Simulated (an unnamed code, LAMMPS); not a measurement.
# Ionic liquid BMIM+ acetate with water at 450 K (131 atoms): cost and accuracy of settings

One fixed geometry of ionic liquid BMIM+ acetate with water at 450 K (131 atoms) is solved on a ladder of settings. A setting counts as converged where the r.m.s. difference of forces stays under 1 % of the r.m.s. force.

Calculated with the unnamed code; Kohn-Sham DFT, PBE+D4, PAW (set soft_2), plane waves.

## Step 1: Starting point

The cell holds 131 atoms: 40 C, 8 N, 74 H and 9 O. Cell: a = 10.890 Å, b = 10.890 Å, c = 10.890 Å, α = 90.0°, β = 90.0°, γ = 90.0°. 4 BMIM+, 4 acetate, 1 H2O placed at random, at 1.04 g/cm³; overlaps pushed apart, then 10 ps at 700 K with MMFF94 bonds, angles, torsions, charges and radii (Halgren, J. Comput. Chem. 17, 490 (1996)) in harmonic and 12-6 forms; SPC/E water (Berendsen, Grigera and Straatsma, J. Phys. Chem. 91, 6269 (1987)); charges of ions scaled by 0.8. Snapshot after 30 ps at 450 K and fixed volume.

Before any run, some limits are plain. The network of contacts between molecules at the start is that of the classical potential that made the cell, and needn't be the one that DFT or experiment would give. The density was typed from a rule of thumb and may lie off the real one at this temperature. Only the Γ point is sampled in the main run, in a cell whose shortest periodic width is 11 Å.

## Step 2: How the cell was made

A classical potential supplies the starting structure, since it reaches far longer times than DFT.

This step: classical MD, MMFF94 bonds, angles, torsions, charges and radii (Halgren, J. Comput. Chem. 17, 490 (1996)) in harmonic and 12-6 forms; SPC/E water (Berendsen, Grigera and Straatsma, J. Phys. Chem. 91, 6269 (1987)); charges of ions scaled by 0.8 (LAMMPS 22 Jul 2025 - Update 4).

The input, in.lmp:

```
# ionic liquid BMIM+ acetate with water
units real
atom_style full
boundary p p p
bond_style harmonic
angle_style harmonic
dihedral_style opls
improper_style harmonic
special_bonds lj 0 0 0.5 coul 0 0 0.75
read_data data.lmp
neigh_modify delay 0 every 1 check yes one 4000
comm_modify cutoff 12.0
timestep 0.5
thermo_style custom step time temp pe press density
thermo_modify norm yes
# push overlapping molecules apart
pair_style soft 2.6
pair_coeff * * 0.0
variable a equal ramp(1,60)
fix ad all adapt 1 pair soft a * * v_a
velocity all create 700 709229 mom yes dist gaussian
fix lim all nve/limit 0.03
fix lan all langevin 700 700 50 709230 zero yes
thermo 1000
run 3000 post no
unfix ad
pair_style lj/cut/coul/long 9.0
pair_modify mix arithmetic tail yes
pair_coeff 1 1 0.0678 3.3680   # C
pair_coeff 2 2 0.0721 3.1460   # N
pair_coeff 3 3 0.0678 3.5860   # C
pair_coeff 4 4 0.0678 3.3270   # C
pair_coeff 5 5 0.0216 2.5400   # H
pair_coeff 6 6 0.0678 3.4070   # C
# [... 22 lines left out ...]
compute msd all msd com yes
thermo 7500
fix md all nvt temp 450 450 100
run 30000 post no
print "== T450: mean square displacement over the hold $(c_msd[4]:%.2f) A^2"
unfix md
uncompute msd
write_dump all custom T450.dump id type xs ys zs modify sort id
```

On the command line:

```sh
$ lmp -in in.lmp -log none -nocite
```

Numbers of over 12 decimals in the logs are rounded to 6 here.

Log:

```text
LAMMPS (22 Jul 2025 - Update 4)
Reading data file ...
  orthogonal box = (0 0 0) to (10.88953 10.88953 10.88953)
  131 atoms
  orthogonal box = (0 0 0) to (10.88953 10.88953 10.88953)
  126 bonds
  217 angles
  212 dihedrals
  24 impropers
   Step          Time           Temp          PotEng         Press         Density
         0   0              700            0.24235189     2652.5932      1.0430012
      1000   500            576.34059      1.7362566      25230.164      1.0430012
      2000   1000           575.68116      1.6363809      25155.736      1.0430012
      3000   1500           568.71376      1.7656567      29173.163      1.0430012
[... 29 lines left out ...]
10000 steps with 131 atoms
   Step          Time           Temp          PotEng         Press         Density
[... 4 lines left out ...]
5000 steps with 131 atoms
   Step          Time           Temp          PotEng         Press         Density
[... 2 lines left out ...]
     30000   29000          437.48985     -0.97435522     18630.023      1.0430012
     37500   36500          437.88712     -1.1495918      1054.1538      1.0430012
     45000   44000          450.7599      -1.153748       13303.559      1.0430012
     47000   46000          456.63844     -1.2057051      13113.371      1.0430012
30000 steps with 131 atoms
== T450: mean square displacement over the hold 8.65 A^2
```

The input also reads data.lmp (atoms, bonds and types; not printed here).

## Step 3: Plane-wave single point

This run is the reference for what follows, at a cutoff of 420 eV.

The input, input.yaml:

```yaml
crystal:
  lattice:
    - [10.88953, 0.0, 0.0]
    - [0.0, 10.88953, 0.0]
    - [0.0, 0.0, 10.88953]
  atoms:
    - { symbol: C, position: [0.20244, 0.37527, 0.51558] }
    - { symbol: C, position: [0.22072, 0.24129, 0.47973] }
    - { symbol: C, position: [0.23504, 0.22243, 0.34921] }
    - { symbol: C, position: [0.24435, 0.08314, 0.32575] }
    - { symbol: "N", position: [0.27624, 0.05464, 0.19691] }
    - { symbol: C, position: [0.21457, 0.97236, 0.12621] }
    - { symbol: C, position: [0.25264, 0.98812, 0.0129] }
    - { symbol: "N", position: [0.35562, 0.0579, 0.01388] }
    - { symbol: C, position: [0.4162, 0.11827, 0.91143] }
    - { symbol: C, position: [0.36671, 0.10888, 0.12825] }
    - { symbol: H, position: [0.20475, 0.38141, 0.61631] }
    - { symbol: H, position: [0.27498, 0.43558, 0.47481] }
    - { symbol: H, position: [0.1097, 0.40318, 0.48979] }
    - { symbol: H, position: [0.148, 0.18485, 0.51809] }
    - { symbol: H, position: [0.30314, 0.22142, 0.53422] }
    - { symbol: H, position: [0.31288, 0.26677, 0.30102] }
    - { symbol: H, position: [0.15514, 0.25689, 0.30114] }
    - { symbol: H, position: [0.30833, 0.05238, 0.39197] }
    - { symbol: H, position: [0.15708, 0.04036, 0.34271] }
    - { symbol: H, position: [0.14282, 0.91858, 0.16923] }
    - { symbol: H, position: [0.23467, 0.96235, 0.91954] }
    - { symbol: H, position: [0.36841, 0.11793, 0.82856] }
    - { symbol: H, position: [0.51076, 0.08194, 0.90396] }
    - { symbol: H, position: [0.39769, 0.21536, 0.93347] }
    - { symbol: H, position: [0.42103, 0.18976, 0.15072] }
    - { symbol: C, position: [0.50049, 0.81332, 0.35643] }
    - { symbol: C, position: [0.53053, 0.88989, 0.46769] }
    - { symbol: C, position: [0.57602, 0.81639, 0.57816] }
    - { symbol: C, position: [0.6138, 0.90887, 0.6784] }
    - { symbol: "N", position: [0.68266, 0.85231, 0.77588] }
    - { symbol: C, position: [0.80254, 0.86986, 0.80239] }
    - { symbol: C, position: [0.82594, 0.81429, 0.9068] }
    [... 93 atom lines left out ...]
    - { symbol: H, position: [0.38991, 0.74738, 0.09653] }
    - { symbol: H, position: [0.3287, 0.64639, 0.98345] }
    - { symbol: H, position: [0.22765, 0.70981, 0.09122] }
    - { symbol: O, position: [0.58366, 0.32616, 0.06447] }
    - { symbol: H, position: [0.53843, 0.38623, 0.11718] }
    - { symbol: H, position: [0.59267, 0.36048, 0.97977] }
kpoints:
  mp_grid: { grid: [1, 1, 1] }
hamiltonian:
  xc: pbe
  dispersion: d4
scf:
  occupations: { method: gaussian, width: 0.025 }
output:
  forces: true
  stress: true
  populations: true
  dos:
    method: { smearing: { sigma: 0.15 } }
    de: 0.1
    projected: { site_lists: { C: [C], H: [H], "N": ["N"], O: [O] } }
  eigenvalues: true
  write_density: true
  write_potential: true
  volumetric_format: npy
  elf: true
```

On the command line:

```sh
$ dft run input.yaml --threads 4 --pin off --max-ram 8192MiB --backend cpu --events-out ev --progress --plain --runs-dir out
```

Log:

```text
Engine: dft, aarch64-unknown-linux-gnu
Pseudopotentials: kind: paw
Pseudopotential: C, paw, valence charge 4, recommended cutoff 420 eV (normal), C.paw
Pseudopotential: N, paw, valence charge 5, recommended cutoff 420 eV (normal), N.paw
Pseudopotential: H, paw, valence charge 1, recommended cutoff 420 eV (normal), H.paw
Pseudopotential: O, paw, valence charge 6, recommended cutoff 420 eV (normal), O.paw
Functional definition: PBE
  parameter kappa = 0.804
  parameter beta = 0.066725
  exchange = pbe_x(kappa = kappa, mu = beta*pi^2/3)
  correlation = pbe_c(beta = beta)
Crystal: 131 atoms, lattice volume = 1291.301 Å³
Basis set: ecut = 420 eV, 25341 PW (Γ), exchange–correlation on 150×150×150 points (8 copies of the dense FFT grid, shifted against one another)
Bands: 295, of which v1, the nominal top of the filled ones, is band 164 counted from 1 (163 counted from 0)
Symmetry: 1 space group operations
Space group: P1 (ITA 1), of the structure as read, at distance tolerance 1.1e-4 Å
k-points: 1
Non-local potential: C, projectors of the file, l = 0: 2, l = 1: 2, l = 2: 1
Non-local potential: N, projectors of the file, l = 0: 2, l = 1: 2, l = 2: 1
Non-local potential: H, projectors of the file, l = 0: 2, l = 1: 1
Non-local potential: O, projectors of the file, l = 0: 2, l = 1: 2, l = 2: 1
PAW form: soft (Blöchl's): semilocal exchange-correlation on the pseudo side does not see the compensation charge
PAW one-centre angular grid: C, 110 points (default); XC on 64 Gauss nodes
PAW one-centre angular grid: N, 110 points (default); XC on 64 Gauss nodes
PAW one-centre angular grid: H, 110 points (default); XC on 64 Gauss nodes
PAW one-centre angular grid: O, 110 points (default); XC on 64 Gauss nodes
Initial density: superposition of atomic densities (neutral atoms: chi_scale 0, normalization atom), corrected by the library's trained network
Initial wavefunctions: pseudopotential atomic-orbital guess
Functional: x = pbe(κ = 0.804, μ = 0.219515), c = pbe(β = 0.066725)
SCF iter   1: F=—  HF=-19399.411912 eV  |F-HF|=—  |Δ(HF+E_count)|=         —  Δρ=7.49e-3  dr2=1.43e0  ethr=1.77e-3  ⟨swp⟩=6.0  Hψ=1375  notcnv=0  defer=33
preconditioner: auto → Resta (q_TF=auto, 2.171 Å⁻¹)  ε∞=2.4  [insulator: Δε(μ)=3.121 eV  Ē_g=15.491 eV  σ=0.025 eV  W_gap=1.00  n_scr=250 (ndim 8)  ℏωp=18.3 eV  f_vac=0.212  D(μ)=0.00/eV (n_scr^D=0)  ε∞_Penn≈2.4]
SCF iter   2: F=—  HF=-19399.030923 eV  |F-HF|=—  |Δ(HF+E_count)|=   3.81e-1  Δρ=3.57e-3  dr2=2.65e-1  ethr=4.34e-4  ⟨swp⟩=3.0  Hψ=508  notcnv=0  defer=126
SCF iter   3: F=—  HF=-19398.966231 eV  |F-HF|=—  |Δ(HF+E_count)|=   6.47e-2  Δρ=1.77e-3  dr2=7.25e-2  ethr=8.08e-5  ⟨swp⟩=2.0  Hψ=335  notcnv=0  defer=126
SCF iter   4: F=—  HF=-19398.948440 eV  |F-HF|=—  |Δ(HF+E_count)|=   1.78e-2  Δρ=8.95e-4  dr2=1.21e-2  ethr=2.21e-5  ⟨swp⟩=2.0  Hψ=503  notcnv=0  defer=126
SCF iter   5: F=—  HF=-19398.947084 eV  |F-HF|=—  |Δ(HF+E_count)|=   1.36e-3  Δρ=5.04e-4  dr2=3.08e-3  ethr=3.68e-6  ⟨swp⟩=3.0  Hψ=339  notcnv=0  defer=126
SCF iter   6: F=—  HF=-19398.946801 eV  |F-HF|=—  |Δ(HF+E_count)|=   2.82e-4  Δρ=1.80e-4  dr2=3.71e-4  ethr=9.38e-7  ⟨swp⟩=3.0  Hψ=329  notcnv=0  defer=126
SCF iter   7: F=—  HF=-19398.946890 eV  |F-HF|=—  |Δ(HF+E_count)|=   8.84e-5  Δρ=5.43e-5  dr2=3.76e-5  ethr=1.13e-7  ⟨swp⟩=2.0  Hψ=328  notcnv=0  defer=126
SCF iter   8: F=—  HF=-19398.945605 eV  |F-HF|=—  |Δ(HF+E_count)|=   1.29e-3  Δρ=2.01e-5  dr2=4.30e-6  ethr=1.15e-8  ⟨swp⟩=2.0  Hψ=333  notcnv=0  defer=126
SCF iter   9: F=—  HF=-19398.945608 eV  |F-HF|=—  |Δ(HF+E_count)|=   3.29e-6  Δρ=7.94e-6  dr2=8.02e-7  ethr=1.31e-9  ⟨swp⟩=2.0  Hψ=331  notcnv=0  defer=126
SCF iter  10: F=—  HF=-19398.945608 eV  |F-HF|=—  |Δ(HF+E_count)|=   2.52e-7  Δρ=3.71e-6  dr2=1.63e-7  ethr=2.44e-10  ⟨swp⟩=3.0  Hψ=329  notcnv=0  defer=126
SCF iter  11: F=-19398.945608 eV  HF=-19398.945608 eV  |F-HF|=4.79e-9  |Δ(HF+E_count)|=   5.41e-8  Δρ=1.31e-6  dr2=2.32e-8  ethr=3.05e-11  ⟨swp⟩=19.0  Hψ=2651  notcnv=0
SCF 1 converged in 11 iterations: F = -19398.945608 eV  dr2 = 2.32e-8
  greatest PAW one-centre occupation: 0.879 electrons in one spin orbital (limit 2), on the O atom at site 110 (counted from 0), in its partial waves of l = 0
SCF converged after 11 iterations
Free energy (F): -19398.945608 eV
Harris-Foulkes:  -19398.945608 eV  (|F-HF|=4.79e-9)
Internal energy: -19398.945608 eV  (E = F + TS)
E sigma→0 (E₀):  -19398.945608 eV
Fermi energy:    1.898533 eV
--- Per-component energies (eV) ---
  E_band       = -2538.612642
  E_kinetic    = 7345.712749
  E_local      = -22948.007390  (includes V_loc(G=0)·N_el)
  E_nonlocal   = 2024.010137
  E_hartree    = 8271.991694
  E_xc         = -3729.699790
  E_vxc        = -4690.350009  (∫ρ·V_xc dr)
  E_paw        = -6469.567348  (= ΣΔE_a)
  E_vpaw       = -813.881841  (= ΣTr[D̂ρ^β])
  E_aug_tail   = -0.078630  (compensation charges beyond the density's cutoff)
  E_ewald      = -3886.906453
  E_disp       = -6.400576  (pairwise vdW)
  E_smearing   = -0.000000  (= −TS)
  E_closure    = 0.000000  (closes the sum)
  Σ components = -19398.945608   (vs F -19398.945608, Δ=0.00e0)
--- Forces (eV/Å), atoms counted from 1 ---
  atom   1  C     -0.30590375     0.23789197     0.11637196
  atom   2  C      1.03225227     1.58339983     2.36819931
  atom   3  C      0.24724444    -1.19666710    -2.49513667
  atom   4  C     -0.26818804     1.24687375    -1.08063254
  atom   5  N      1.77485612     0.78003730     0.79581579
  atom   6  C     -2.02824860    -0.27291289     2.46052277
  atom   7  C      1.64231128    -0.92108324    -3.67687456
  atom   8  N     -0.00440482     2.22874523     1.58066931
  atom   9  C      0.49992014     0.99169175     1.38983716
  atom  10  C     -1.04960175    -1.04101010     0.06600407
  atom  11  H      0.15725917     0.20114805    -0.01834806
  atom  12  H     -0.70557380    -0.30550890     0.21259578
  atom  13  H     -0.12584697     0.56281655    -0.34991696
  atom  14  H     -0.22869354    -0.27932779     0.08596278
[...]
atom 130  H      0.01048878    -0.01622655    -1.15937675
  atom 131  H     -0.42701105    -0.18503722     0.44052461
  max |Σ_I F_I| component: 6.79e-5 eV/Å
--- Stress (GPa, compression-positive) ---
        2.988539      -0.628732       0.676890
       -0.628733       3.165110      -1.372300
        0.676891      -1.372300       4.106731
  P = ⅓ Tr σ = 3.4201 GPa (34.201 kbar)
--- Band table (eV) ---
  k-point 0: bands = ["-22.7242", "-22.4428", "-22.3681", "-22.1902", [... 279 levels ...], "11.2978", "11.3165", "11.3781", "11.3911", "11.4474", "11.4965", "11.5618", "11.5970", "11.6271", "11.6795", "11.7154", "11.8036"]
--- Löwdin populations: 131 sites ---
  site symbol       q [e]
     0      C      4.4438
     1      C      4.2500
     2      C      4.2577
[...]
130      H      0.6179
  spilling = 0.013553 (of n_electrons = 328.000000)
```

Wall time 16 s (4 threads of Arm Neoverse V2, shared host); peak memory 1.4 GiB; 60 s of CPU time.

The run gave:

- free energy: -19398.9456 eV
- free energy per atom: -148.0836 eV/atom
- SCF cycles: 11
- pressure: 3.42 GPa
- r.m.s. force component: 1.187 eV/Å
- longest force: 7.267 eV/Å
- Fermi energy: 1.899 eV
- gap (highest filled to lowest empty level): 1.95 eV
- spilling of the projection: 0.01355

The r.m.s. force component of 1.2 eV/Å and the pressure of 3.4 GPa set the scale for the differences below.

## Step 4: K-mesh 2×2×2

A denser mesh tests the sampling of the Brillouin zone.

input.yaml, the sections that differ from step 3:

```yaml
kpoints:
  mp_grid: { grid: [2, 2, 2] }
output:
  forces: true
  stress: true
  populations: true
  dos:
    method: { smearing: { sigma: 0.1 } }
    de: 0.1
    projected: { site_lists: { C: [C], H: [H], "N": ["N"], O: [O] } }
  eigenvalues: true
# crystal, hamiltonian, scf: as in step 3
```

Log:

```text
[...]
Crystal: 131 atoms, lattice volume = 1291.301 Å³
Basis set: ecut = 420 eV, 25341 PW (Γ), exchange–correlation on 150×150×150 points (8 copies of the dense FFT grid, shifted against one another)
Bands: 295, of which v1, the nominal top of the filled ones, is band 164 counted from 1 (163 counted from 0)
Symmetry: 1 space group operations
[...]
k-points: 8
[...]
SCF iter   1: F=—  HF=-19399.391847 eV  |F-HF|=—  |Δ(HF+E_count)|=         —  Δρ=7.49e-3  dr2=1.43e0  ethr=1.77e-3  ⟨swp⟩=6.0  Hψ=11033  notcnv=0  defer=276
[...]
SCF iter  10: F=—  HF=-19398.924104 eV  |F-HF|=—  |Δ(HF+E_count)|=   2.59e-7  Δρ=3.61e-6  dr2=1.55e-7  ethr=2.26e-10  ⟨swp⟩=2.0  Hψ=2624  notcnv=0  defer=1008
SCF iter  11: F=-19398.924104 eV  HF=-19398.924104 eV  |F-HF|=3.35e-9  |Δ(HF+E_count)|=   5.14e-8  Δρ=1.31e-6  dr2=2.30e-8  ethr=3.05e-11  ⟨swp⟩=14.4  Hψ=16183  notcnv=0
SCF 1 converged in 11 iterations: F = -19398.924104 eV  dr2 = 2.30e-8
[...]
SCF converged after 11 iterations
Free energy (F): -19398.924104 eV
[...]
Internal energy: -19398.924104 eV  (E = F + TS)
E sigma→0 (E₀):  -19398.924104 eV
Fermi energy:    1.886786 eV
[...]
Σ components = -19398.924104   (vs F -19398.924104, Δ=0.00e0)
--- Forces (eV/Å), atoms counted from 1 ---
  atom   1  C     -0.30564066     0.23305785     0.11237712
  atom   2  C      1.02970784     1.58944553     2.36980161
  atom   3  C      0.24650940    -1.19603283    -2.50126663
  atom   4  C     -0.26830392     1.24559790    -1.07761862
[...]
atom 131  H     -0.42673314    -0.18477548     0.43854204
  max |Σ_I F_I| component: 7.10e-5 eV/Å
--- Stress (GPa, compression-positive) ---
        2.989323      -0.630356       0.679801
       -0.630357       3.160161      -1.374861
        0.679802      -1.374861       4.109651
  P = ⅓ Tr σ = 3.4197 GPa (34.197 kbar)
--- Band table (eV; the first three rows and the last of 8) ---
[...]
--- Löwdin populations: 131 sites ---
  site symbol       q [e]
     0      C      4.4436
     1      C      4.2499
     2      C      4.2576
[...]
130      H      0.6178
  spilling = 0.013555 (of n_electrons = 328.000000)
```

Run time: 1.9 min. Hardware: 4 threads; peak memory 7 GiB; 7.7 min of CPU time.

Forces differ from the reference by 3.1 meV/Å r.m.s., 0.26 % of their size, well within a tolerance of 1 %; the energy by +0.16 meV/atom and the gap by -0.037 eV. It took 1.9 min and 11 cycles; the reference's time can't be set against it, since the two runs asked for unlike analyses.

[end of part 1 of 4]

[Logs are printed without paths, hosts, clocks, repeated set-up lines and the standing remarks that a program may print on its own settings, such as how far it seeks lower states.]

[Hosts, paths, dates, database ids (printed as entryN), source tags and the programs' standing remarks are cut or masked in the printed files.]

[The MMFF94 radii named for the starting cell were scaled by 0.96; in molecules described by MMFF94, hydrogen bound to N, O or S took a small fixed 12-6 site in their place.]
